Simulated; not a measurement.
# SiC (P6_3mc): the host for defect calculations, part 3 of 3

Aim: the runs on the perfect crystal SiC (P6_3mc) that a defect calculation needs first.

Plane-wave PAW DFT, r2SCAN; single point of the host's primitive cell on a dense mesh; PAW set soft_1 (the session's first sound run).

So far: The structure; Primitive cell on a dense mesh; Self-consistent run; Defect free supercell relaxed from its symmetric sites.

### Step 5. Defect free supercell relaxed from displaced atoms

This step: plane-wave PAW DFT, r2SCAN; relaxation of the defect-free supercell from random displacements, a test of the host's stability; PAW set soft_1.

pristine.rattled/input.yaml reads:

```yaml
crystal:
  lattice:
    - [8.9589150803, 0.0, 0.0]
    - [-4.4794575402, 7.7586480499, 0.0]
    - [0.0, 0.0, 14.6546284706]
  atoms:
    - { symbol: Si, position: [0.1111111111, 0.2222222222, 0.8329853991] }
    - { symbol: Si, position: [0.2222222222, 0.1111111111, 0.3329853991] }
    - { symbol: Si, position: [0.2222222222, 0.1111111111, 0.666501017] }
    - { symbol: Si, position: [0.1111111111, 0.2222222222, 0.166501017] }
    - { symbol: Si, position: [0.0, 0.0, 0.4997224787] }
    - { symbol: Si, position: [0.0, 0.0, 0.9997224787] }
    - { symbol: C, position: [0.0, 0.0, 0.8743669375] }
    - { symbol: C, position: [0.0, 0.0, 0.3743669375] }
    - { symbol: C, position: [0.1111111111, 0.2222222222, 0.7079966829] }
    - { symbol: C, position: [0.2222222222, 0.1111111111, 0.2079966829] }
    - { symbol: C, position: [0.2222222222, 0.1111111111, 0.5415284848] }
    - { symbol: C, position: [0.1111111111, 0.2222222222, 0.0415284848] }
    - { symbol: Si, position: [0.1111111111, 0.5555555556, 0.8329853991] }
    - { symbol: Si, position: [0.2222222222, 0.4444444444, 0.3329853991] }
    - { symbol: Si, position: [0.2222222222, 0.4444444444, 0.666501017] }
    - { symbol: Si, position: [0.1111111111, 0.5555555556, 0.166501017] }
    - { symbol: Si, position: [0.0, 0.3333333333, 0.4997224787] }
    - { symbol: Si, position: [0.0, 0.3333333333, 0.9997224787] }
    - { symbol: C, position: [0.0, 0.3333333333, 0.8743669375] }
    - { symbol: C, position: [0.0, 0.3333333333, 0.3743669375] }
    - { symbol: C, position: [0.1111111111, 0.5555555556, 0.7079966829] }
    - { symbol: C, position: [0.2222222222, 0.4444444444, 0.2079966829] }
    - { symbol: C, position: [0.2222222222, 0.4444444444, 0.5415284848] }
    - { symbol: C, position: [0.1111111111, 0.5555555556, 0.0415284848] }
    - { symbol: Si, position: [0.1111111111, 0.8888888889, 0.8329853991] }
    - { symbol: Si, position: [0.2222222222, 0.7777777778, 0.3329853991] }
    - { symbol: Si, position: [0.2222222222, 0.7777777778, 0.666501017] }
    - { symbol: Si, position: [0.1111111111, 0.8888888889, 0.166501017] }
    - { symbol: Si, position: [0.0, 0.6666666667, 0.4997224787] }
    - { symbol: Si, position: [0.0, 0.6666666667, 0.9997224787] }
[... 72 atom lines left out ...]
    - { symbol: C, position: [0.6666666667, 0.6666666667, 0.8743669375] }
    - { symbol: C, position: [0.6666666667, 0.6666666667, 0.3743669375] }
    - { symbol: C, position: [0.7777777778, 0.8888888889, 0.7079966829] }
    - { symbol: C, position: [0.8888888889, 0.7777777778, 0.2079966829] }
    - { symbol: C, position: [0.8888888889, 0.7777777778, 0.5415284848] }
    - { symbol: C, position: [0.7777777778, 0.8888888889, 0.0415284848] }
basis:
  ecutwfc: 500
  xc_grid: 2
hamiltonian:
  xc: r2scan
  pseudopotentials: { kind: paw, paw: { folder: soft_1 } }
kpoints:
  mp_grid: { grid: [1, 1, 1], shift: [0.25, 0.25, 0.25] }
scf:
  occupations: { method: fermi_dirac, width: 0.01 }
  max_iter: 80
output:
  forces: true
relax:
  f_tol: 0.01
  max_steps: 120
  random_displacement: { amplitude: 0.08, seed: 5936 }
checkpoint:
  write: "../pristine.rattled.run"
  compress: false
  write_wavefunctions: false
  write_every: 100000
```

On the command line:

```sh
dft run input.yaml --threads 8 --pin off --max-ram 15073MiB --backend cpu --events-out ev --progress --plain --runs-dir out
```

Numbers of over 12 decimals in the logs are rounded to 6 here.

The log of the run:

```text
[...]
Crystal: 108 atoms, lattice volume = 1018.630 Å³
Basis set: ecut = 500 eV, 25889 PW (Γ), exchange–correlation on 144×144×216 points (8 copies of the dense FFT grid, shifted against one another)
Bands: 324, of which v1, the nominal top of the filled ones, is band 216 counted from 1 (215 counted from 0)
Symmetry: 1 space group operations
k-points: 1
[...]
SCF iter   1: F=—  HF=-48188.904732 eV  |F-HF|=—  |Δ(HF+E_count)|=         —  Δρ=1.52e-1  dr2=2.77e2  dr2_τ=3.43e1  ethr=3.10e-3  ⟨swp⟩=6.0  Hψ=1495  notcnv=0  defer=80
[...]
SCF iter   8: F=-48118.869270 eV  HF=-48118.869271 eV  |F-HF|=2.12e-7  |Δ(HF+E_count)|=   2.26e-6  Δρ=5.47e-6  dr2=4.41e-7  dr2_τ=4.26e-8  ethr=5.79e-10  ⟨swp⟩=5.0  Hψ=965  notcnv=0
SCF 1 converged in 8 iterations: F = -48118.869270 eV  dr2 = 4.41e-7
[...]
relax step   1: F+E_penalty+E_count = -48118.86927030 eV  Δ(F+E_penalty+E_count) = +0.000e0 eV  max|allowed force component| = 5.054e0 eV/Å  Δτ_max = 0.0000 Å  (8 SCF iters, dr2 threshold 2.50e-6 eV, accepted)
[...]
relax step   2: F+E_penalty+E_count = -48126.79541959 eV  Δ(F+E_penalty+E_count) = -7.926e0 eV  max|allowed force component| = 2.602e0 eV/Å  Δτ_max = 0.0791 Å  (6 SCF iters, dr2 threshold 1.00e-4 eV, accepted)
relax step   3: F+E_penalty+E_count = -48129.42810301 eV  Δ(F+E_penalty+E_count) = -2.633e0 eV  max|allowed force component| = 8.647e-2 eV/Å  Δτ_max = 0.0600 Å  (6 SCF iters, dr2 threshold 1.00e-4 eV, accepted)
relax step   4: F+E_penalty+E_count = -48129.37951848 eV  Δ(F+E_penalty+E_count) = +4.858e-2 eV  max|allowed force component| = 3.072e-1 eV/Å  Δτ_max = 0.0366 Å  (6 SCF iters, dr2 threshold 4.67e-7 eV, rejected (line search))
relax step   5: F+E_penalty+E_count = -48129.43014261 eV  Δ(F+E_penalty+E_count) = -2.040e-3 eV  max|allowed force component| = 1.167e-2 eV/Å  Δτ_max = 0.0037 Å  (6 SCF iters, accepted)
SCF iter   1: F=—  HF=-48129.430029 eV  |F-HF|=—  |Δ(HF+E_count)|=         —  Δρ=8.86e-5  dr2=8.08e-5  dr2_τ=7.12e-5  ethr=1.90e-7  ⟨swp⟩=2.0  Hψ=517  notcnv=0  defer=29
[...]
SCF iter   4: F=-48129.430223 eV  HF=-48129.430223 eV  |F-HF|=1.34e-8  |Δ(HF+E_count)|=   9.05e-8  Δρ=2.86e-6  dr2=7.87e-8  dr2_τ=4.66e-9  ethr=2.31e-11  ⟨swp⟩=5.0  Hψ=1030  notcnv=0
SCF 6 converged in 4 iterations: F = -48129.430223 eV  dr2 = 7.87e-8
relax step   6: F+E_penalty+E_count = -48129.43022255 eV  Δ(F+E_penalty+E_count) = -7.994e-5 eV  max|allowed force component| = 3.534e-3 eV/Å  Δτ_max = 0.0007 Å  (4 SCF iters, accepted)
[...]
SCF iter   2: F=-48129.430223 eV  HF=-48129.430223 eV  |F-HF|=3.46e-9  |Δ(HF+E_count)|=  1.46e-10  Δρ=1.57e-6  dr2=2.00e-8  dr2_τ=4.67e-10  ethr=1.82e-11  ⟨swp⟩=3.0  Hψ=760  notcnv=0
SCF 7 converged in 2 iterations: F = -48129.430223 eV  dr2 = 2.00e-8
SCF converged after 2 iterations
Free energy (F): -48129.430223 eV
[...]
Internal energy: -48129.430223 eV  (E = F + TS)
E sigma→0 (E₀):  -48129.430223 eV
Fermi energy:    11.878258 eV
[...]
--- Forces (eV/Å), atoms counted from 1 ---
  atom   1  Si     0.00084755    -0.00089342    -0.00072324
  atom   2  Si    -0.00110539     0.00046078     0.00103760
  atom   3  Si     0.00062088     0.00003115     0.00016679
  atom   4  Si    -0.00111057     0.00002116    -0.00056771
  atom   5  Si    -0.00003683    -0.00042704     0.00185431
  atom   6  Si     0.00071667     0.00102496    -0.00164070
  atom   7  C     -0.00021618     0.00017263    -0.00114153
  atom   8  C      0.00128531    -0.00040155     0.00006285
  atom   9  C     -0.00112573     0.00004032    -0.00038331
  atom  10  C      0.00113724    -0.00039512    -0.00005272
  atom  11  C      0.00012657     0.00031254     0.00032465
  atom  12  C      0.00149246     0.00042102    -0.00121104
  atom  13  Si     0.00088931     0.00043559    -0.00049880
  atom  14  Si    -0.00146381     0.00139267     0.00025261
  atom  15  Si    -0.00025073    -0.00050694    -0.00006111
  atom  16  Si    -0.00022630     0.00073010     0.00010862
  atom  17  Si     0.00087170    -0.00075341     0.00056873
  atom  18  Si    -0.00146392     0.00106765    -0.00063968
  atom  19  C     -0.00238858     0.00028452    -0.00113994
  atom  20  C      0.00149092    -0.00023608     0.00071664
  atom  21  C     -0.00074473     0.00069686    -0.00076373
  atom  22  C      0.00085943     0.00070930     0.00001819
  atom  23  C      0.00122278    -0.00039375     0.00120310
  atom  24  C      0.00061807    -0.00122841    -0.00069224
  atom  25  Si     0.00056282    -0.00115842    -0.00105044
  atom  26  Si     0.00039327     0.00121679     0.00019687
  atom  27  Si    -0.00100846    -0.00049706     0.00103215
  atom  28  Si     0.00122618    -0.00120865    -0.00012545
  atom  29  Si    -0.00040648    -0.00030111     0.00150397
  atom  30  Si    -0.00052313    -0.00007022    -0.00201989
  atom  31  C     -0.00034991     0.00077357    -0.00088001
  atom  32  C     -0.00004718    -0.00086728     0.00068184
  atom  33  C     -0.00026006     0.00061393    -0.00042019
  atom  34  C     -0.00050863     0.00076150    -0.00076619
  atom  35  C     -0.00040816     0.00070306     0.00055504
  atom  36  C     -0.00036454     0.00041347    -0.00053992
  atom  37  Si     0.00121766     0.00004757    -0.00024110
  atom  38  Si     0.00021926     0.00000965     0.00029987
  atom  39  Si     0.00049226    -0.00008068    -0.00001758
  atom  40  Si     0.00120668    -0.00074156    -0.00060719
[...]
atom  97  Si     0.00146758    -0.00103958    -0.00155847
  atom  98  Si    -0.00143987     0.00056474     0.00073759
  atom  99  Si     0.00098785    -0.00059475     0.00074985
  atom 100  Si    -0.00083390    -0.00110910     0.00020727
  atom 101  Si    -0.00027190    -0.00015000     0.00177367
  atom 102  Si    -0.00114594     0.00056168    -0.00197386
  atom 103  C     -0.00101999     0.00044617     0.00024299
  atom 104  C      0.00170284    -0.00046704    -0.00081326
  atom 105  C      0.00018719     0.00065857     0.00043897
  atom 106  C     -0.00075875     0.00008742    -0.00031097
  atom 107  C     -0.00000327     0.00004392    -0.00004355
  atom 108  C      0.00011072    -0.00000030    -0.00017730
  max |Σ_I F_I| component: 1.59e-2 eV/Å
--- Relaxed structure (6 steps of the walk, 5 accepted, 0 SCFs on fresh bases) ---
  F+E_penalty+E_count = -48129.43022255 eV   max|allowed force component| = 3.534e-3 eV/Å
  atoms:
    - { symbol: Si, position: [0.111911, 0.222236, 0.832844] }
    - { symbol: Si, position: [0.222035, 0.112096, 0.332837] }
    - { symbol: Si, position: [0.222571, 0.111535, 0.666315] }
    - { symbol: Si, position: [0.111351, 0.222769, 0.166321] }
    - { symbol: Si, position: [-8.864359454893023e-5, 0.000974, 0.499483] }
    - { symbol: Si, position: [0.000766, 9.418534838309552e-5, 0.999502] }
    - { symbol: C, position: [0.001014, -0.000183, 0.874358] }
    - { symbol: C, position: [-0.000387, 0.001203, 0.374343] }
    - { symbol: C, position: [0.111669, 0.222445, 0.707975] }
    - { symbol: C, position: [0.222254, 0.111865, 0.207976] }
    - { symbol: C, position: [0.222321, 0.111919, 0.541433] }
    - { symbol: C, position: [0.111720, 0.222506, 0.041447] }
    - { symbol: Si, position: [0.111911, 0.555568, 0.832847] }
    - { symbol: Si, position: [0.222032, 0.445422, 0.332837] }
    - { symbol: Si, position: [0.222575, 0.444874, 0.666315] }
    - { symbol: Si, position: [0.111350, 0.556102, 0.166319] }
    - { symbol: Si, position: [-9.715164325291292e-5, 0.334305, 0.499486] }
    - { symbol: Si, position: [0.000779, 0.333430, 0.999500] }
    - { symbol: C, position: [0.001027, 0.333150, 0.874358] }
    - { symbol: C, position: [-0.000389, 0.334535, 0.374343] }
    - { symbol: C, position: [0.111664, 0.555776, 0.707978] }
    - { symbol: C, position: [0.222248, 0.445188, 0.207975] }
    - { symbol: C, position: [0.222313, 0.445255, 0.541431] }
    - { symbol: C, position: [0.111728, 0.555850, 0.041444] }
    - { symbol: Si, position: [0.111907, 0.888904, 0.832847] }
    - { symbol: Si, position: [0.222032, 0.778759, 0.332838] }
    - { symbol: Si, position: [0.222577, 0.778204, 0.666313] }
    - { symbol: Si, position: [0.111349, 0.889443, 0.166321] }
    - { symbol: Si, position: [-8.974240349113316e-5, 0.667638, 0.499484] }
    - { symbol: Si, position: [0.000778, 0.666770, 0.999503] }
    - { symbol: C, position: [0.001017, 0.666481, 0.874359] }
    - { symbol: C, position: [-0.000381, 0.667873, 0.374343] }
    - { symbol: C, position: [0.111663, 0.889107, 0.707977] }
    - { symbol: C, position: [0.222253, 0.778525, 0.207976] }
    - { symbol: C, position: [0.222320, 0.778582, 0.541431] }
    - { symbol: C, position: [0.111727, 0.889180, 0.041445] }
    - { symbol: Si, position: [0.445242, 0.222233, 0.832843] }
    - { symbol: Si, position: [0.555364, 0.112099, 0.332837] }
    - { symbol: Si, position: [0.555907, 0.111536, 0.666314] }
    - { symbol: Si, position: [0.444682, 0.222778, 0.166323] }
    - { symbol: Si, position: [0.333242, 0.000964, 0.499486] }
    - { symbol: Si, position: [0.334105, 0.000104, 0.999500] }
    - { symbol: C, position: [0.334351, -0.000183, 0.874356] }
    - { symbol: C, position: [0.332945, 0.001207, 0.374345] }
    - { symbol: C, position: [0.445002, 0.222443, 0.707973] }
    - { symbol: C, position: [0.555590, 0.111866, 0.207975] }
    - { symbol: C, position: [0.555651, 0.111916, 0.541431] }
    - { symbol: C, position: [0.445059, 0.222510, 0.041448] }
    - { symbol: Si, position: [0.445239, 0.555566, 0.832847] }
    - { symbol: Si, position: [0.555369, 0.445429, 0.332838] }
    - { symbol: Si, position: [0.555905, 0.444872, 0.666316] }
    - { symbol: Si, position: [0.444678, 0.556101, 0.166321] }
    - { symbol: Si, position: [0.333242, 0.334304, 0.499487] }
    - { symbol: Si, position: [0.334105, 0.333431, 0.999501] }
    - { symbol: C, position: [0.334354, 0.333147, 0.874357] }
    - { symbol: C, position: [0.332943, 0.334538, 0.374345] }
    - { symbol: C, position: [0.444999, 0.555781, 0.707976] }
    - { symbol: C, position: [0.555591, 0.445202, 0.207978] }
    - { symbol: C, position: [0.555654, 0.445256, 0.541434] }
    - { symbol: C, position: [0.445059, 0.555846, 0.041447] }
    - { symbol: Si, position: [0.445244, 0.888902, 0.832845] }
    - { symbol: Si, position: [0.555364, 0.778759, 0.332837] }
    - { symbol: Si, position: [0.555905, 0.778204, 0.666313] }
    - { symbol: Si, position: [0.444679, 0.889443, 0.166322] }
    - { symbol: Si, position: [0.333242, 0.667633, 0.499484] }
    - { symbol: Si, position: [0.334108, 0.666771, 0.999503] }
    - { symbol: C, position: [0.334364, 0.666484, 0.874359] }
    - { symbol: C, position: [0.332944, 0.667865, 0.374343] }
    - { symbol: C, position: [0.444998, 0.889107, 0.707973] }
    - { symbol: C, position: [0.555584, 0.778525, 0.207976] }
    - { symbol: C, position: [0.555649, 0.778588, 0.541431] }
    - { symbol: C, position: [0.445058, 0.889182, 0.041446] }
    - { symbol: Si, position: [0.778578, 0.222242, 0.832843] }
    - { symbol: Si, position: [0.888704, 0.112094, 0.332838] }
    - { symbol: Si, position: [0.889236, 0.111541, 0.666313] }
    - { symbol: Si, position: [0.778027, 0.222778, 0.166322] }
    - { symbol: Si, position: [0.666576, 0.000967, 0.499484] }
    - { symbol: Si, position: [0.667443, 9.889966602432308e-5, 0.999499] }
    - { symbol: C, position: [0.667688, -0.000178, 0.874355] }
    - { symbol: C, position: [0.666276, 0.001205, 0.374343] }
    - { symbol: C, position: [0.778334, 0.222443, 0.707976] }
    - { symbol: C, position: [0.888927, 0.111860, 0.207976] }
    - { symbol: C, position: [0.888985, 0.111923, 0.541432] }
    - { symbol: C, position: [0.778394, 0.222508, 0.041447] }
    - { symbol: Si, position: [0.778573, 0.555571, 0.832847] }
    - { symbol: Si, position: [0.888707, 0.445429, 0.332838] }
    - { symbol: Si, position: [0.889236, 0.444875, 0.666313] }
    - { symbol: Si, position: [0.778017, 0.556105, 0.166318] }
    - { symbol: Si, position: [0.666573, 0.334302, 0.499486] }
    - { symbol: Si, position: [0.667444, 0.333434, 0.999500] }
    - { symbol: C, position: [0.667689, 0.333151, 0.874358] }
    - { symbol: C, position: [0.666283, 0.334541, 0.374345] }
    - { symbol: C, position: [0.778327, 0.555776, 0.707976] }
    - { symbol: C, position: [0.888927, 0.445204, 0.207975] }
    - { symbol: C, position: [0.888981, 0.445253, 0.541431] }
    - { symbol: C, position: [0.778395, 0.555845, 0.041445] }
    - { symbol: Si, position: [0.778571, 0.888906, 0.832846] }
    - { symbol: Si, position: [0.888702, 0.778759, 0.332836] }
    - { symbol: Si, position: [0.889236, 0.778208, 0.666314] }
    - { symbol: Si, position: [0.778017, 0.889440, 0.166320] }
    - { symbol: Si, position: [0.666578, 0.667638, 0.499484] }
    - { symbol: Si, position: [0.667442, 0.666762, 0.999502] }
    - { symbol: C, position: [0.667685, 0.666484, 0.874356] }
    - { symbol: C, position: [0.666280, 0.667873, 0.374346] }
    - { symbol: C, position: [0.778327, 0.889112, 0.707974] }
    - { symbol: C, position: [0.888924, 0.778529, 0.207974] }
    - { symbol: C, position: [0.888989, 0.778592, 0.541433] }
    - { symbol: C, position: [0.778390, 0.889174, 0.041444] }
```

Elapsed: 60 s, on 8 threads of Arm Neoverse V2, shared host; peak memory 2.6 GiB; 7.6 min of CPU time.

Relaxation path:

| step | energy less that of the first step (eV) | largest force component (eV/Å) |
| --- | --- | --- |
| 1 | 0.0000 | 5.0537 |
| 2 | -7.9261 | 2.6025 |
| 3 | -10.5588 | 0.0865 |
| 4 | -10.5102 | 0.3072 |
| 5 | -10.5609 | 0.0117 |
| 6 | -10.5610 | 0.0035 |

Relaxation step 4 was tried and not accepted.

The atoms that moved most (Å, from the sites as typed, ahead of the random displacement, the mean shift of all atoms taken out):

| atom | dx | dy | dz | length |
| --- | --- | --- | --- | --- |
| C67 | 0.009 | -0.005 | 0.002 | 0.011 |
| C19 | 0.009 | -0.005 | 0.002 | 0.011 |
| C55 | 0.009 | -0.005 | 0.002 | 0.011 |
| C91 | 0.009 | -0.005 | 0.002 | 0.011 |
| C80 | -0.009 | 0.005 | 0.001 | 0.011 |
| C44 | -0.009 | 0.005 | 0.001 | 0.011 |
| C56 | -0.009 | 0.005 | 0.001 | 0.011 |
| C31 | 0.009 | -0.005 | 0.002 | 0.011 |

The relaxation ends 98 meV an atom lower than the displaced start, with a largest force component of 0.0035 eV/Å.

### Step 6. Results

- supercell relaxed in its symmetry less the displaced and relaxed one: 0.000 eV
- energy an atom at one point at (¼, ¼, ¼) less that on the dense mesh: -0.042 eV

Step 5: The energy fell by 10.561 eV from the randomly displaced start; against the sites as typed, C67 ends farthest off, by 0.01 Å, once the mean shift is taken out. The displaced cell ends within 0.01 eV of the symmetric one relaxed in its symmetry, so no lower structure shows in this supercell. All at zero temperature.

[Logs are printed without paths, hosts, clocks, repeated set-up lines and the standing remarks that a program may print on its own settings, such as how far it seeks lower states.]

[Hosts, paths, dates, database ids (printed as entryN), source tags and the programs' standing remarks are cut or masked in the printed files.]

[Runs of the host that timed out are not shown.]

[For some hosts the program warned that the k-mesh of the response run may be too coarse for force constants and the static dielectric constant; such warnings are not always shown.]
